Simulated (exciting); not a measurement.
**Zn K-edge absorption of ZnF2, all-electron BSE**

How far do the exchange and direct terms reshape the Zn K edge of ZnF2?

Method: X-ray absorption, core-level Bethe-Salpeter equation, exchange and statically screened direct term, Tamm-Dancoff, all-electron LAPW+lo PBEsol, in exciting sodium.

## 1. Starting point

The structure is tetragonal, space group P4_2/mnm (No. 136). The conventional cell has a = 4.705 Å, b = 4.705 Å, c = 3.134 Å, α = 90.00°, β = 90.00°, γ = 90.00°. Zn has 6 F at 2.01 to 2.05 Å nearest. Nearest to F lie 3 Zn at 2.01 to 2.05 Å. Farther neighbours and most contacts between anions are not listed.

As a file:

```cif
data_structure
_symmetry_space_group_name_H-M 'P4_2/mnm'
_symmetry_Int_Tables_number 136
_cell_length_a 4.7048
_cell_length_b 4.7048
_cell_length_c 3.1338
_cell_angle_alpha 90.000
_cell_angle_beta 90.000
_cell_angle_gamma 90.000
_cell_volume 69.37
loop_
_atom_site_label
_atom_site_type_symbol
_atom_site_symmetry_multiplicity
_atom_site_Wyckoff_symbol
_atom_site_fract_x
_atom_site_fract_y
_atom_site_fract_z
_atom_site_occupancy
Zn1 Zn 2 a 0.50000 0.50000 0.50000 1
F1 F 4 f 0.80240 0.19760 0.50000 1
```

Differences between curves are given as r.m.s. difference over r.m.s. height.

## 2. The self-consistent potential

The species files are the program's own, with muffin-tin radii set in the input.

File input.xml:

```
<input>
  <title>ZnF2</title>
  <structure speciespath="." autormt="false" epslat="1.0e-5">
    <crystal>
      <basevect>8.8907834695 0.0000000000 0.0000000000</basevect>
      <basevect>0.0000000000 8.8907834695 0.0000000000</basevect>
      <basevect>0.0000000000 0.0000000000 5.9220237283</basevect>
    </crystal>
    <species speciesfile="Zn.xml" rmt="2.138">
      <atom coord="0.5000000000 0.5000000000 0.5000000000"/>
      <atom coord="0.0000000000 0.0000000000 0.0000000000"/>
    </species>
    <species speciesfile="F.xml" rmt="1.550">
      <atom coord="0.8024000000 0.1976000000 0.5000000000"/>
      <atom coord="0.6976000000 0.6976000000 0.0000000000"/>
      <atom coord="0.1976000000 0.8024000000 0.5000000000"/>
      <atom coord="0.3024000000 0.3024000000 0.0000000000"/>
    </species>
  </structure>
  <groundstate do="fromscratch" xctype="GGA_PBE_SOL" ngridk="3 3 5" rgkmax="7" gmaxvr="14" nempty="8" swidth="0.001" maxscl="100" epsengy="1e-5"/>
</input>
```

Started as:

```
OMP_NUM_THREADS=1 mpirun -n 2 exciting
```

The program printed:

```text
EXCITING SODIUM started
********************************************************************************
* Ground-state run starting from atomic densities                              *
********************************************************************************
+ Starting initialization                                                      +
 Lattice vectors (cartesian) :
      8.8907834695      0.0000000000      0.0000000000
      0.0000000000      8.8907834695      0.0000000000
      0.0000000000      0.0000000000      5.9220237283
 Reciprocal lattice vectors (cartesian) :
      0.7067077191      0.0000000000      0.0000000000
      0.0000000000      0.7067077191      0.0000000000
      0.0000000000      0.0000000000      1.0609861756
 Unit cell volume                           :     468.1124694424
 Brillouin zone volume                      :       0.5298944797
 Species :    1 (Zn)
     parameters loaded from                 :    Zn.xml
     name                                   :    zinc
     nuclear charge                         :     -30.00000000
     electronic charge                      :      30.00000000
     atomic mass                            :  119198.67800000
     muffin-tin radius                      :       2.13800000
     # of radial points in muffin-tin       :     350
     atomic positions (lattice) :
       1 :   0.00000000  0.00000000  0.00000000
       2 :   0.50000000  0.50000000  0.50000000
 Species :    2 (F)
     parameters loaded from                 :    F.xml
     name                                   :    fluorine
     nuclear charge                         :      -9.00000000
     electronic charge                      :       9.00000000
     atomic mass                            :   34631.97043000
     muffin-tin radius                      :       1.55000000
     # of radial points in muffin-tin       :     250
     atomic positions (lattice) :
       1 :   0.30240000  0.69760000  0.00000000
       2 :   0.19760000  0.19760000  0.50000000
       3 :   0.69760000  0.30240000  0.00000000
       4 :   0.80240000  0.80240000  0.50000000
 Total number of atoms per unit cell        :       6
 Spin treatment                             :    spin-unpolarised
 Number of Bravais lattice symmetries       :      16
 Number of crystal symmetries               :      16
 k-point grid                               :       3    3    5
 Total number of k-points                   :       9
 k-point set is reduced with crystal symmetries
 R^MT_min * |G+k|_max (rgkmax)              :       7.00000000
 Species with R^MT_min                      :       2 (F)
 Maximum |G+k| for APW functions            :       4.51612903
 Maximum |G| for potential and density      :      14.00000000
 G-vector grid sizes                        :      40    40    27
 Total number of G-vectors                  :   21647
 Maximum angular momentum used for
     APW functions                          :       8
     computing H and O matrix elements      :       8
     potential and density                  :       8
     inner part of muffin-tin               :       2
 Total nuclear charge                       :     -96.00000000
 Total electronic charge                    :      96.00000000
 Total core charge                          :      32.00000000
 Total valence charge                       :      64.00000000
 Number of empty states                     :       8
 Total number of valence states             :      41
 Maximum Hamiltonian size                   :     779
 Maximum number of plane-waves              :     735
 Total number of local-orbitals             :      44
 Exchange-correlation type                  :      22
     PBEsol, Phys. Rev. Lett. 100, 136406 (2008)
     Generalised gradient approximation (GGA)
 Smearing scheme                            :    Gaussian
 Smearing width                             :       0.00100000
 Using multisecant Broyden potential mixing
+ Ending initialization                                                        +
********************************************************************************
* Groundstate module started                                                   *
********************************************************************************
 Output level for this task is set to normal
+ Self-consistent loop started                                                 +
 Density and potential initialised from atomic data
+ SCF iteration number :    1                                                  +
 Total energy                               :     -3991.03161371
 _______________________________________________________________
 Fermi energy                               :         0.07068932
 Kinetic energy                             :      4054.90596600
 Coulomb energy                             :     -7864.24681950
 Exchange energy                            :      -176.91322162
 Correlation energy                         :        -4.77753858
 DOS at Fermi energy (states/Ha/cell)       :         0.00000000
 Electron charges :
     core                                   :        32.00000000
     core leakage                           :         0.00079943
     valence                                :        64.00000000
     interstitial                           :         6.24980539
     charge in muffin-tin spheres :
                  atom     1    Zn          :        28.17983311
                  atom     2    Zn          :        28.17983311
                  atom     3     F          :         8.34763210
                  atom     4     F          :         8.34763210
                  atom     5     F          :         8.34763210
                  atom     6     F          :         8.34763210
     total charge in muffin-tins            :        89.75019461
     total charge                           :        96.00000000
 Estimated fundamental gap                  :         0.12781119
        valence-band maximum at    1      0.0000  0.0000  0.0000
     conduction-band minimum at    1      0.0000  0.0000  0.0000
[... further iterations ...]
| Convergence targets achieved. Performing final SCF iteration                 +
 Total energy                               :     -3988.02537124
 _______________________________________________________________
 Fermi energy                               :         0.07686577
 Kinetic energy                             :      4052.59663959
 Coulomb energy                             :     -7859.65433409
 Exchange energy                            :      -176.18935853
 Correlation energy                         :        -4.77831822
 DOS at Fermi energy (states/Ha/cell)       :         0.00000000
 Electron charges :
     core                                   :        32.00000000
     core leakage                           :         0.00079385
     valence                                :        64.00000000
     interstitial                           :         6.88763822
     charge in muffin-tin spheres :
                  atom     1    Zn          :        28.34445871
                  atom     2    Zn          :        28.34445871
                  atom     3     F          :         8.10586109
                  atom     4     F          :         8.10586109
                  atom     5     F          :         8.10586109
                  atom     6     F          :         8.10586109
     total charge in muffin-tins            :        89.11236178
     total charge                           :        96.00000000
 Estimated fundamental gap                  :         0.12711239
        valence-band maximum at    1      0.0000  0.0000  0.0000
     conduction-band minimum at    1      0.0000  0.0000  0.0000
+ Self-consistent loop stopped                                                 +
 STATE.OUT is written
********************************************************************************
* Groundstate module stopped                                                   *
********************************************************************************
 Total time spent (seconds)                 :       231.15
- CAUTION! Warnings have been written in file WARNING.OUT !                    -
| EXCITING SODIUM stopped                                                      =
```

Elapsed: 3.9 min, on 2 MPI ranks of Intel Xeon at 2.50GHz (Skylake/Cascade Lake), shared host.

The warnings file holds hints only, no warning.

The mesh shows a gap of 3.46 eV. Core levels (Dirac, from the valence top):

```csv
atom,level,energy (eV)
Zn,2s1/2,-1149.5
Zn,2p1/2,-1011.7
Zn,2p3/2,-987.9
Zn,3s1/2,-121.7
F,1s1/2,-650.8
```

## 3. A richer basis for the empty states

Each species file gets more local orbitals, built from u and its energy derivative at 0.15 Ha and u at 0.9 Ha.

input.xml is that of step 2.

File SPECIES.xml, added lines:

```
<lo l="L">  <!-- L = 0, 1, 2 -->
  <wf matchingOrder="0" trialEnergy="0.1500" searchE="false"/>
  <wf matchingOrder="1" trialEnergy="0.1500" searchE="false"/>
  <wf matchingOrder="0" trialEnergy="0.9000" searchE="false"/>
</lo>
```

Started as:

```
OMP_NUM_THREADS=1 mpirun -n 2 exciting
```

The program printed:

```text
EXCITING SODIUM started
********************************************************************************
* Ground-state run starting from atomic densities                              *
********************************************************************************
+ Starting initialization                                                      +
[... lattice and species ...]
 Spin treatment                             :    spin-unpolarised
 Number of Bravais lattice symmetries       :      16
[...]
+ Self-consistent loop stopped                                                 +
 STATE.OUT is written
********************************************************************************
* Groundstate module stopped                                                   *
********************************************************************************
 Total time spent (seconds)                 :       179.86
- CAUTION! Warnings have been written in file WARNING.OUT !                    -
| EXCITING SODIUM stopped                                                      =
[key lines of the parts left out:]
Total energy                               :     -3988.02873001
Fermi energy                               :         0.07825112
```

Wall time 3 min (2 MPI ranks).

Against the first ground state the total energy moves by -15 meV an atom and the gap by -0.03 eV.

[end of part 1 of 3]

[Banner, clock and machine lines of the logs are left out without a mark of their own.]

[Logs are printed without paths, hosts, clocks, repeated set-up lines and the standing remarks that a program may print on its own settings, such as how far it seeks lower states.]

[Hosts, paths, dates, database ids (printed as entryN), source tags and the programs' standing remarks are cut or masked in the printed files.]
